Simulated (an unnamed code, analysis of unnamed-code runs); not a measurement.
# Migration in Ge3N4 (P6_3/m): Li_i hop between interstitial places, charge 0, part 3 of 7

How high is the barrier when Li changes place in Ge3N4 (P6_3/m)? The case: Li_i hop between interstitial places, charge 0, in a cell of 56 host atoms with 1 Li put in.

unnamed code; plane-wave PAW DFT, PBEsol; nudged elastic band between two relaxed defect structures; PAW set soft_1.

So far: Set-up; Relaxation of the start point, charge 0; Relaxation of the end point, charge 0.

### Step 4. Nudged elastic band, charge 0

5 movable images are laid between the ends on a pair-potential path, which keeps atoms from colliding in the first guess. Each image feels the true force across the path and a spring force along it. The highest image is set to climb to the top of the path.

This step: plane-wave PAW DFT, PBEsol; nudged elastic band between two relaxed defect structures; PAW set soft_1.

The input, q0_M1.neb/input.yaml:

```yaml
crystal:
  lattice:
    - [8.05725114, -3.0e-08, 0.0]
    - [-4.02862554, 6.97778418, 0.0]
    - [0.0, 0.0, 12.33860571]
  atoms:
    - { symbol: Ge, position: [0.83093589, 0.23987632, 0.18618583] }
    - { symbol: Ge, position: [0.59242399, 0.83123041, 0.06225862] }
    - { symbol: Ge, position: [0.23752257, 0.40490556, 0.06208769] }
    - { symbol: Ge, position: [0.76202822, 0.59461975, 0.18644103] }
    - { symbol: Ge, position: [0.40791132, 0.16800421, 0.18653263] }
    - { symbol: Ge, position: [0.16849698, 0.76026616, 0.06245541] }
    - { symbol: "N", position: [0.66681257, 0.33507654, 0.18741012] }
    - { symbol: "N", position: [0.33282587, 0.66466287, 0.06391766] }
    - { symbol: "N", position: [0.66886557, 0.97546208, 0.18718312] }
    - { symbol: "N", position: [0.69635279, 0.672459, 0.06198035] }
    - { symbol: "N", position: [0.97533442, 0.30699176, 0.0618962] }
    - { symbol: "N", position: [0.02465589, 0.69574604, 0.18731498] }
    - { symbol: "N", position: [0.33362668, 0.02408518, 0.06201121] }
    - { symbol: "N", position: [0.30010575, 0.32347363, 0.18667605] }
    - { symbol: Ge, position: [0.83241739, 0.24333281, 0.43608113] }
    - { symbol: Ge, position: [0.59163616, 0.83128229, 0.31157396] }
    - { symbol: Ge, position: [0.2359969, 0.40333822, 0.31083539] }
    - { symbol: Ge, position: [0.7581816, 0.59469658, 0.43707699] }
    - { symbol: Ge, position: [0.40864429, 0.16690618, 0.43615673] }
    - { symbol: Ge, position: [0.16789948, 0.75922251, 0.3117656] }
    - { symbol: "N", position: [0.66619035, 0.33628548, 0.4405545] }
    - { symbol: "N", position: [0.33245068, 0.6637153, 0.31548186] }
    - { symbol: "N", position: [0.68308204, 0.97596354, 0.437452] }
    - { symbol: "N", position: [0.69212168, 0.66924879, 0.31130885] }
    - { symbol: "N", position: [0.97497672, 0.31304957, 0.31104609] }
    - { symbol: "N", position: [0.0243409, 0.70949464, 0.4376168] }
    - { symbol: "N", position: [0.33874668, 0.02293681, 0.31163697] }
    - { symbol: "N", position: [0.27377954, 0.29780976, 0.43613746] }
    - { symbol: Ge, position: [0.83214223, 0.24064639, 0.68800453] }
    - { symbol: Ge, position: [0.59083657, 0.83284848, 0.56368303] }
    - { symbol: Ge, position: [0.24159753, 0.40510171, 0.56271301] }
    - { symbol: Ge, position: [0.76426071, 0.59681535, 0.6889194] }
    - { symbol: Ge, position: [0.40864373, 0.16870787, 0.68817239] }
    - { symbol: Ge, position: [0.16738051, 0.75674966, 0.56356844] }
    - { symbol: "N", position: [0.66782625, 0.33644425, 0.68428543] }
    - { symbol: "N", position: [0.3334473, 0.66346646, 0.55920787] }
    - { symbol: "N", position: [0.6611853, 0.97698106, 0.68818828] }
    - { symbol: "N", position: [0.72715585, 0.7031612, 0.56368855] }
    - { symbol: "N", position: [0.97547893, 0.28942492, 0.56207605] }
    - { symbol: "N", position: [0.02520905, 0.68668443, 0.68871023] }
    - { symbol: "N", position: [0.31789071, 0.02387585, 0.56235965] }
    - { symbol: "N", position: [0.30817736, 0.33079141, 0.68835589] }
    - { symbol: Ge, position: [0.83173044, 0.23961597, 0.93727679] }
    - { symbol: Ge, position: [0.59230662, 0.83193335, 0.81325993] }
    - { symbol: Ge, position: [0.23820432, 0.40531544, 0.81329048] }
    - { symbol: Ge, position: [0.76271032, 0.59500233, 0.93765199] }
    - { symbol: Ge, position: [0.40779046, 0.16866276, 0.93750854] }
    - { symbol: Ge, position: [0.16929613, 0.76003712, 0.8135496] }
    - { symbol: "N", position: [0.66739293, 0.33522977, 0.93578087] }
    - { symbol: "N", position: [0.33341248, 0.66483629, 0.81236289] }
    - { symbol: "N", position: [0.66644206, 0.97583818, 0.93777013] }
    - { symbol: "N", position: [0.70010781, 0.6764856, 0.81311111] }
    - { symbol: "N", position: [0.97553771, 0.30400099, 0.81240111] }
    - { symbol: "N", position: [0.02489029, 0.69289687, 0.9378282] }
    - { symbol: "N", position: [0.33124529, 0.02450988, 0.81254972] }
    - { symbol: "N", position: [0.30391125, 0.32748469, 0.93774073] }
    - { symbol: Li, position: [0.99748929, 1.00001438, 0.50007712] }
basis:
  ecutwfc: 420
  xc_grid: 2
hamiltonian:
  xc: pbesol
  pseudopotentials: { kind: paw, paw: { folder: soft_1 }, xc_functional: pbe }
kpoints:
  mp_grid: { grid: [1, 1, 1], shift: [0.25, 0.25, 0.25] }
magnetization:
  spin_polarized: true
  initial_magnetization: 1
  spin_locking: { lock_magnetization: hard }
scf:
  occupations: { method: fixed }
  max_iter: 120
output:
  forces: true
neb:
  images: 5
  f_tol: 0.04
  climbing: true
  initial_path: idpp
  max_iterations: 45
  order_check: false
  final_atoms:
    - { symbol: Ge, position: [0.83178857, 0.24046045, 0.18650141] }
    - { symbol: Ge, position: [0.59232058, 0.83168248, 0.06169831] }
    - { symbol: Ge, position: [0.23820473, 0.40527702, 0.06124723] }
    - { symbol: Ge, position: [0.76333168, 0.59620127, 0.18676276] }
    - { symbol: Ge, position: [0.40870314, 0.16857754, 0.18678605] }
    - { symbol: Ge, position: [0.16899367, 0.76008431, 0.06182728] }
    - { symbol: "N", position: [0.66773188, 0.33624344, 0.19009534] }
    - { symbol: "N", position: [0.33330594, 0.66483674, 0.06311284] }
    - { symbol: "N", position: [0.66314355, 0.97660204, 0.18670511] }
    - { symbol: "N", position: [0.69900537, 0.67532807, 0.06244648] }
    - { symbol: "N", position: [0.97568893, 0.30502618, 0.062197] }
    - { symbol: "N", position: [0.0248639, 0.68908137, 0.18685403] }
    - { symbol: "N", position: [0.33208359, 0.02431491, 0.06249426] }
    - { symbol: "N", position: [0.30578915, 0.32839684, 0.18608539] }
    - { symbol: Ge, position: [0.83249015, 0.2434461, 0.43841055] }
    - { symbol: Ge, position: [0.59064831, 0.83248197, 0.31120162] }
    - { symbol: Ge, position: [0.23995652, 0.40435984, 0.31125705] }
    - { symbol: Ge, position: [0.75799027, 0.59380939, 0.43895232] }
    - { symbol: Ge, position: [0.40894228, 0.16658371, 0.4388164] }
    - { symbol: Ge, position: [0.16729768, 0.75724069, 0.311773] }
    - { symbol: "N", position: [0.66624718, 0.3358489, 0.43521604] }
    - { symbol: "N", position: [0.33291728, 0.66329582, 0.31598013] }
    - { symbol: "N", position: [0.68703512, 0.9756147, 0.43752024] }
    - { symbol: "N", position: [0.71864636, 0.69485706, 0.31235199] }
    - { symbol: "N", position: [0.9749366, 0.29389343, 0.31236337] }
    - { symbol: "N", position: [0.02465583, 0.71509275, 0.43785887] }
    - { symbol: "N", position: [0.32285847, 0.02375893, 0.31261191] }
    - { symbol: "N", position: [0.27264073, 0.29642922, 0.43772899] }
    - { symbol: Ge, position: [0.83114687, 0.24005523, 0.68855468] }
    - { symbol: Ge, position: [0.5914994, 0.83112979, 0.56354942] }
    - { symbol: Ge, position: [0.23646558, 0.4032426, 0.56336545] }
    - { symbol: Ge, position: [0.76168642, 0.59430112, 0.68927251] }
    - { symbol: Ge, position: [0.40795832, 0.16811798, 0.68861915] }
    - { symbol: Ge, position: [0.16787006, 0.75953155, 0.5637071] }
    - { symbol: "N", position: [0.66676749, 0.33494935, 0.68755829] }
    - { symbol: "N", position: [0.33218072, 0.66355469, 0.55925472] }
    - { symbol: "N", position: [0.66924421, 0.97554232, 0.68772457] }
    - { symbol: "N", position: [0.69199195, 0.66919548, 0.56443814] }
    - { symbol: "N", position: [0.9752478, 0.31359539, 0.56339914] }
    - { symbol: "N", position: [0.02437865, 0.6960834, 0.6881204] }
    - { symbol: "N", position: [0.33930955, 0.02297993, 0.56362072] }
    - { symbol: "N", position: [0.29962202, 0.32307124, 0.68774567] }
    - { symbol: Ge, position: [0.8317577, 0.23965408, 0.93749748] }
    - { symbol: Ge, position: [0.5923005, 0.83119236, 0.81273669] }
    - { symbol: Ge, position: [0.23742424, 0.40477501, 0.81243004] }
    - { symbol: Ge, position: [0.76262748, 0.59487812, 0.93790767] }
    - { symbol: Ge, position: [0.40788634, 0.16868292, 0.93759669] }
    - { symbol: Ge, position: [0.1683693, 0.76032525, 0.81284056] }
    - { symbol: "N", position: [0.66744723, 0.33516872, 0.93885344] }
    - { symbol: "N", position: [0.33265837, 0.66463206, 0.81100351] }
    - { symbol: "N", position: [0.66689017, 0.97568606, 0.93721181] }
    - { symbol: "N", position: [0.69582322, 0.67205234, 0.81358267] }
    - { symbol: "N", position: [0.97533046, 0.30723181, 0.812787] }
    - { symbol: "N", position: [0.02484908, 0.69323223, 0.93754258] }
    - { symbol: "N", position: [0.33377901, 0.02412273, 0.81310162] }
    - { symbol: "N", position: [0.3036028, 0.32720778, 0.93683422] }
    - { symbol: Li, position: [0.99544502, 0.99645909, 0.38685085] }
```

On the command line:

```bash
$ dft run input.yaml --threads 4 --pin off --max-ram 8478MiB --backend cpu --events-out ev --progress --plain --runs-dir out
```

Numbers of over 12 decimals in the logs are rounded to 6 here.

Log:

```text
[...]
Warning: neb: disabling space-group detection — the band's intermediate images generally break the endpoint symmetry, so the full k-mesh is solved, and no spatial operation symmetrises the density, except that a semilocal band can use its path's symmetry [...]
[...]
parallel-image band execution: 2 concurrent image workers
NEB image 0
Crystal: 57 atoms, lattice volume = 693.698 Å³
Basis set: ecut = 420 eV, 13655 PW (Γ), exchange–correlation on 108×108×180 points (8 copies of the dense FFT grid, shifted against one another)
Bands: 307, of which v1, the nominal top of the filled ones, is band 250 counted from 1 (249 counted from 0)
Symmetry: 1 space group operations
k-points: 1
[...]
Starting moments: Σ|m| = 1 μB on 57 of 57 sites
[...]
SCF iter   1: F=—  HF=-114431.109113 eV  |F-HF|=—  |Δ(HF+E_count)|=         —  Δρ=5.80e-2 (↑5.68e-2 ↓5.80e-2)  dr2=8.62e1  dr2_m=2.95e-2  M=1.000 μB ∫|m|=1.052 μB  β_m=0.30  ethr=3.10e-3  ⟨swp⟩=5.0  Hψ=1874  notcnv=0  defer=104
[...]
SCF iter  12: F=-114406.373658 eV  HF=-114406.373658 eV  |F-HF|=3.96e-8  |Δ(HF+E_count)|=   2.76e-7  Δρ=1.39e-6 (↑1.39e-6 ↓1.34e-6)  dr2=5.46e-8  dr2_m=2.36e-10  M=1.000 μB ∫|m|=1.080 μB  ethr=2.00e-11  ⟨swp⟩=4.0  Hψ=1654  notcnv=0
SCF 1 converged in 12 iterations: F = -114406.373658 eV  dr2 = 5.46e-8
[...]
NSCF: frozen V_eff on 1 k-points
NEB image 6
SCF iter   1: F=—  HF=-114431.119944 eV  |F-HF|=—  |Δ(HF+E_count)|=         —  Δρ=5.80e-2 (↑5.68e-2 ↓5.80e-2)  dr2=8.63e1  dr2_m=2.87e-2  M=1.000 μB ∫|m|=1.053 μB  β_m=0.30  ethr=3.10e-3  ⟨swp⟩=5.0  Hψ=1874  notcnv=0  defer=104
[...]
SCF iter  12: F=-114406.364454 eV  HF=-114406.364454 eV  |F-HF|=4.48e-8  |Δ(HF+E_count)|=   2.71e-7  Δρ=1.43e-6 (↑1.43e-6 ↓1.30e-6)  dr2=5.72e-8  dr2_m=3.65e-10  M=1.000 μB ∫|m|=1.080 μB  ethr=2.00e-11  ⟨swp⟩=4.0  Hψ=1598  notcnv=0
SCF 2 converged in 12 iterations: F = -114406.364454 eV  dr2 = 5.72e-8
[...]
NEB end point (image 0): max|allowed force component| = 1.034e-2 eV/Å (the criterion of neb.relax_end_points is 1.000e-2)
NEB end point (image 6): max|allowed force component| = 1.553e-2 eV/Å (the criterion of neb.relax_end_points is 1.000e-2)
NEB image 1
SCF iter   1: F=—  HF=-114431.107952 eV  |F-HF|=—  |Δ(HF+E_count)|=         —  Δρ=5.81e-2 (↑5.68e-2 ↓5.81e-2)  dr2=8.63e1  dr2_m=2.91e-2  M=1.000 μB ∫|m|=1.053 μB  β_m=0.30  ethr=3.10e-3  ⟨swp⟩=5.0  Hψ=1874  notcnv=0  defer=104
[...]
SCF iter  12: F=-114406.356844 eV  HF=-114406.356844 eV  |F-HF|=3.93e-8  |Δ(HF+E_count)|=   2.99e-7  Δρ=1.41e-6 (↑1.41e-6 ↓1.33e-6)  dr2=5.49e-8  dr2_m=2.27e-10  M=1.000 μB ∫|m|=1.080 μB  ethr=2.00e-11  ⟨swp⟩=4.0  Hψ=1680  notcnv=0
SCF 3 converged in 12 iterations: F = -114406.356844 eV  dr2 = 5.49e-8
NEB image 2
[...]
SCF iter   1: F=—  HF=-114431.103360 eV  |F-HF|=—  |Δ(HF+E_count)|=         —  Δρ=5.81e-2 (↑5.69e-2 ↓5.81e-2)  dr2=8.63e1  dr2_m=2.88e-2  M=1.000 μB ∫|m|=1.053 μB  β_m=0.30  ethr=3.10e-3  ⟨swp⟩=5.0  Hψ=1874  notcnv=0  defer=104
[...]
SCF iter  12: F=-114406.325660 eV  HF=-114406.325660 eV  |F-HF|=3.65e-8  |Δ(HF+E_count)|=   3.30e-7  Δρ=1.46e-6 (↑1.46e-6 ↓1.34e-6)  dr2=5.98e-8  dr2_m=3.18e-10  M=1.000 μB ∫|m|=1.080 μB  ethr=2.00e-11  ⟨swp⟩=4.0  Hψ=1708  notcnv=0
SCF 4 converged in 12 iterations: F = -114406.325660 eV  dr2 = 5.98e-8
NEB image 3
SCF iter   1: F=—  HF=-114431.103762 eV  |F-HF|=—  |Δ(HF+E_count)|=         —  Δρ=5.81e-2 (↑5.69e-2 ↓5.81e-2)  dr2=8.64e1  dr2_m=2.86e-2  M=1.000 μB ∫|m|=1.053 μB  β_m=0.30  ethr=3.10e-3  ⟨swp⟩=5.0  Hψ=1874  notcnv=0  defer=104
[...]
SCF iter  12: F=-114406.307927 eV  HF=-114406.307927 eV  |F-HF|=3.66e-8  |Δ(HF+E_count)|=   3.43e-7  Δρ=1.49e-6 (↑1.49e-6 ↓1.33e-6)  dr2=6.23e-8  dr2_m=3.68e-10  M=1.000 μB ∫|m|=1.080 μB  ethr=2.00e-11  ⟨swp⟩=4.0  Hψ=1719  notcnv=0
SCF 5 converged in 12 iterations: F = -114406.307927 eV  dr2 = 6.23e-8
NEB image 4
SCF iter   1: F=—  HF=-114431.112636 eV  |F-HF|=—  |Δ(HF+E_count)|=         —  Δρ=5.81e-2 (↑5.69e-2 ↓5.81e-2)  dr2=8.64e1  dr2_m=2.85e-2  M=1.000 μB ∫|m|=1.053 μB  β_m=0.30  ethr=3.10e-3  ⟨swp⟩=5.0  Hψ=1874  notcnv=0  defer=104
[...]
SCF iter  12: F=-114406.318332 eV  HF=-114406.318332 eV  |F-HF|=3.76e-8  |Δ(HF+E_count)|=   3.32e-7  Δρ=1.50e-6 (↑1.50e-6 ↓1.33e-6)  dr2=6.33e-8  dr2_m=3.93e-10  M=1.000 μB ∫|m|=1.080 μB  ethr=2.00e-11  ⟨swp⟩=4.0  Hψ=1731  notcnv=0
SCF 6 converged in 12 iterations: F = -114406.318332 eV  dr2 = 6.33e-8
NEB image 5
SCF iter   1: F=—  HF=-114431.122519 eV  |F-HF|=—  |Δ(HF+E_count)|=         —  Δρ=5.81e-2 (↑5.69e-2 ↓5.81e-2)  dr2=8.63e1  dr2_m=2.86e-2  M=1.000 μB ∫|m|=1.053 μB  β_m=0.30  ethr=3.10e-3  ⟨swp⟩=5.0  Hψ=1874  notcnv=0  defer=104
[...]
SCF iter  12: F=-114406.347042 eV  HF=-114406.347042 eV  |F-HF|=4.01e-8  |Δ(HF+E_count)|=   3.06e-7  Δρ=1.49e-6 (↑1.49e-6 ↓1.32e-6)  dr2=6.17e-8  dr2_m=4.14e-10  M=1.000 μB ∫|m|=1.080 μB  ethr=2.00e-11  ⟨swp⟩=4.0  Hψ=1663  notcnv=0
SCF 7 converged in 12 iterations: F = -114406.347042 eV  dr2 = 6.17e-8
[...]
Per-site moments (μB) at R_I (Å): [(0.00355648, 0.754928), (0.00101433, 0.756847), (0.00653755, 0.756476), [... 54 left out ...]
Free energy (F): -114406.358003 eV
[...]
Internal energy: -114406.358003 eV  (E = F + TS)
E sigma→0 (E₀):  -114406.358003 eV
Fermi energy:    12.162662 (↑ 12.162662, ↓ 8.710999) eV
[...]
--- Forces (eV/Å), atoms counted from 1 ---
  atom   1  Ge    -0.00117793    -0.01081067     0.00522896
  atom   2  Ge    -0.00292861     0.00617257    -0.00076140
  [... 12 atoms left out ...]
  atom  15  Ge    -0.00743477    -0.00715293    -0.00023960
  [... 3 atoms left out ...]
  atom  19  Ge    -0.00983702     0.00126853    -0.00148337
  [... 3 atoms left out ...]
  atom  23  N     -0.00082382    -0.00429401    -0.00038110
  [... 2 atoms left out ...]
  atom  26  N      0.00363176    -0.00206134    -0.00060218
  [... 1 atom left out ...]
  atom  28  N      0.00737827    -0.00394745    -0.00210328
  [... 2 atoms left out ...]
  atom  31  Ge     0.00334629     0.01169373    -0.00338346
  [... 6 atoms left out ...]
  atom  38  N      0.00279891    -0.00516710    -0.00383850
  atom  39  N      0.00177349    -0.00445222     0.00249202
  [... 1 atom left out ...]
  atom  41  N     -0.00441931    -0.00137631    -0.00237258
  [... 15 atoms left out ...]
  atom  57  Li     0.00151637    -0.00144838     0.00173907
  max |Σ_I F_I| component: 1.40e-4 eV/Å
--- Band table (eV) ---
[...]
this run last wrote the band of iteration 5 to <dir>
--- NEB band (7 images, 5 band iterations, 233 SCF iterations, 35 more in tests of the images' electronic states and relaxations of end points) ---
  forward barrier  = 0.015655 eV
  backward barrier = 0.006451 eV
  climbing image's point = of an order that was not read
  energies are F+E_penalty+E_count in eV, relative to image 0
  image     s (Å)  Δ vs image 0  max|band force component| (eV/Å)     M (μB)  M_abs (μB)
      0    0.0000      0.000000                                 —    +1.0000      1.0358
      1    0.3008      0.003046                          2.176e-2    +1.0000      1.0355
      2    0.6015      0.010991                          2.168e-2    +1.0000      1.0350
  *   3    0.9023      0.015655                          2.234e-2    +1.0000      1.0346
      4    1.1213      0.014872                          1.810e-2    +1.0000      1.0346
      5    1.3403      0.011561                          1.425e-2    +1.0000      1.0347
      6    1.5593      0.009204                                 —    +1.0000      1.0348
  climbing-image geometry (image 3):
  cell:  # Å, volume = 693.6981 Å³
    - [8.05725114, -3.0e-8, 0.0]
    - [-4.02862554, 6.97778418, 0.0]
    - [0.0, 0.0, 12.33860571]
  atoms:
    - { symbol: Ge, position: [0.831712, 0.240704, 0.186450] }
    - { symbol: Ge, position: [0.592697, 0.831678, 0.062106] }
    - { symbol: Ge, position: [0.238092, 0.405163, 0.061835] }
    - { symbol: Ge, position: [0.762342, 0.594943, 0.186490] }
    - { symbol: Ge, position: [0.408632, 0.168251, 0.186776] }
    - { symbol: Ge, position: [0.168838, 0.760455, 0.062286] }
    - { symbol: N, position: [0.667370, 0.335532, 0.188310] }
    - { symbol: N, position: [0.333267, 0.664959, 0.063993] }
    - { symbol: N, position: [0.667733, 0.976211, 0.187172] }
    - { symbol: N, position: [0.697441, 0.673707, 0.062244] }
    - { symbol: N, position: [0.975823, 0.306473, 0.062203] }
    - { symbol: N, position: [0.024756, 0.694024, 0.187236] }
    - { symbol: N, position: [0.333315, 0.024291, 0.062372] }
    - { symbol: N, position: [0.302107, 0.325034, 0.186665] }
    - { symbol: Ge, position: [0.832971, 0.244566, 0.437522] }
    - { symbol: Ge, position: [0.591609, 0.831842, 0.311410] }
    - { symbol: Ge, position: [0.237627, 0.403587, 0.311259] }
    - { symbol: Ge, position: [0.756142, 0.592348, 0.438145] }
    - { symbol: Ge, position: [0.409387, 0.166125, 0.437800] }
    - { symbol: Ge, position: [0.167523, 0.758887, 0.311907] }
    - { symbol: N, position: [0.666055, 0.335425, 0.437576] }
    - { symbol: N, position: [0.332672, 0.663774, 0.316659] }
    - { symbol: N, position: [0.694255, 0.975747, 0.437628] }
    - { symbol: N, position: [0.699438, 0.676197, 0.311801] }
    - { symbol: N, position: [0.975385, 0.309180, 0.311924] }
    - { symbol: N, position: [0.024108, 0.721896, 0.437895] }
    - { symbol: N, position: [0.335467, 0.023202, 0.312237] }
    - { symbol: N, position: [0.266546, 0.290197, 0.437177] }
    - { symbol: Ge, position: [0.831765, 0.240734, 0.688505] }
    - { symbol: Ge, position: [0.591628, 0.831766, 0.563849] }
    - { symbol: Ge, position: [0.237933, 0.403565, 0.563191] }
    - { symbol: Ge, position: [0.762226, 0.594774, 0.689437] }
    - { symbol: Ge, position: [0.408471, 0.168246, 0.688595] }
    - { symbol: Ge, position: [0.167530, 0.759037, 0.563832] }
    - { symbol: N, position: [0.667201, 0.335352, 0.686969] }
    - { symbol: N, position: [0.332551, 0.663706, 0.558661] }
    - { symbol: N, position: [0.667886, 0.976201, 0.687985] }
    - { symbol: N, position: [0.699517, 0.676316, 0.564290] }
    - { symbol: N, position: [0.975693, 0.310201, 0.562956] }
    - { symbol: N, position: [0.024605, 0.694096, 0.688498] }
    - { symbol: N, position: [0.336121, 0.023099, 0.563284] }
    - { symbol: N, position: [0.301962, 0.325058, 0.687966] }
    - { symbol: Ge, position: [0.831976, 0.239887, 0.937539] }
    - { symbol: Ge, position: [0.592554, 0.831639, 0.813112] }
    - { symbol: Ge, position: [0.237884, 0.404994, 0.812868] }
    - { symbol: Ge, position: [0.762709, 0.594859, 0.937903] }
    - { symbol: Ge, position: [0.408062, 0.168786, 0.937684] }
    - { symbol: Ge, position: [0.168756, 0.760422, 0.813243] }
    - { symbol: N, position: [0.667586, 0.335243, 0.937673] }
    - { symbol: N, position: [0.333066, 0.664836, 0.811337] }
    - { symbol: N, position: [0.667059, 0.975899, 0.937600] }
    - { symbol: N, position: [0.697087, 0.673438, 0.813614] }
    - { symbol: N, position: [0.975665, 0.306521, 0.812765] }
    - { symbol: N, position: [0.024968, 0.693247, 0.937820] }
    - { symbol: N, position: [0.333277, 0.024304, 0.813069] }
    - { symbol: N, position: [0.303740, 0.327332, 0.937372] }
    - { symbol: Li, position: [0.995132, 0.995637, 0.435171] }
[key lines of the parts left out:]
SCF converged after 7 iterations
Magnetization: 1.0000 μB (250.0000 up, 249.0000 down)
```

Elapsed: 14 min, on 4 threads of Intel Xeon Platinum 8259CL at 2.50GHz (Skylake/Cascade Lake), shared host; peak memory 4.8 GiB.

The column dr2 measures how far the density is from self-consistency, as an energy; F and HF (Harris–Foulkes) agree once it is small.

Images along the path:

```
image  path (Å)  energy (eV)    Li57: x, y, z (Å)
    0     0.000       0.0000  4.008, 6.978, 6.170
    1     0.301       0.0030  4.013, 6.938, 5.917
    2     0.602       0.0110  3.999, 6.942, 5.645
    3     0.902       0.0157  4.007, 6.947, 5.369
    4     1.121       0.0149  3.998, 6.947, 5.162
    5     1.340       0.0116  4.011, 6.943, 4.966
    6     1.559       0.0092  4.006, 6.953, 4.773
```

Read from the output:

| Property | Result |
| --- | --- |
| free energy | -114406.3580 eV |
| total moment | 1 μB |
| integral of the absolute spin density | 1.035 μB |
| spin contamination | 2.08e-4 |
| barrier forward | 0.01566 eV |
| barrier backward | 0.006451 eV |
| end less start | 0.009204 eV |
| hop length | 1.397 Å |

Track of the atom that was set to move:

| image | x (Å) | y (Å) | z (Å) | nearest neighbour | distance (Å) |
| --- | --- | --- | --- | --- | --- |
| 0 | 4.008 | 6.978 | 6.17 | N | 2.423 |
| 1 | 4.013 | 6.938 | 5.917 | N | 2.368 |
| 2 | 3.999 | 6.942 | 5.645 | N | 2.307 |
| 3 | 4.007 | 6.947 | 5.369 | N | 2.286 |
| 4 | 3.998 | 6.947 | 5.162 | N | 2.305 |
| 5 | 4.011 | 6.943 | 4.966 | N | 2.349 |
| 6 | 4.006 | 6.953 | 4.773 | N | 2.414 |

The band met its tolerance of 0.04 eV/Å after 5 iterations, with image 3 on top (the start counts as 0). Li57, which moves farthest between the ends, has 6 N at 2.42 to 2.61 Å nearest at the start and 3 N at 2.29 to 2.35 Å at the top.

(Part 3 of 7 ends here.)

[Logs are printed without paths, hosts, clocks, repeated set-up lines and the standing remarks that a program may print on its own settings, such as how far it seeks lower states.]

[Hosts, paths, dates, database ids (printed as entryN), source tags and the programs' standing remarks are cut or masked in the printed files.]
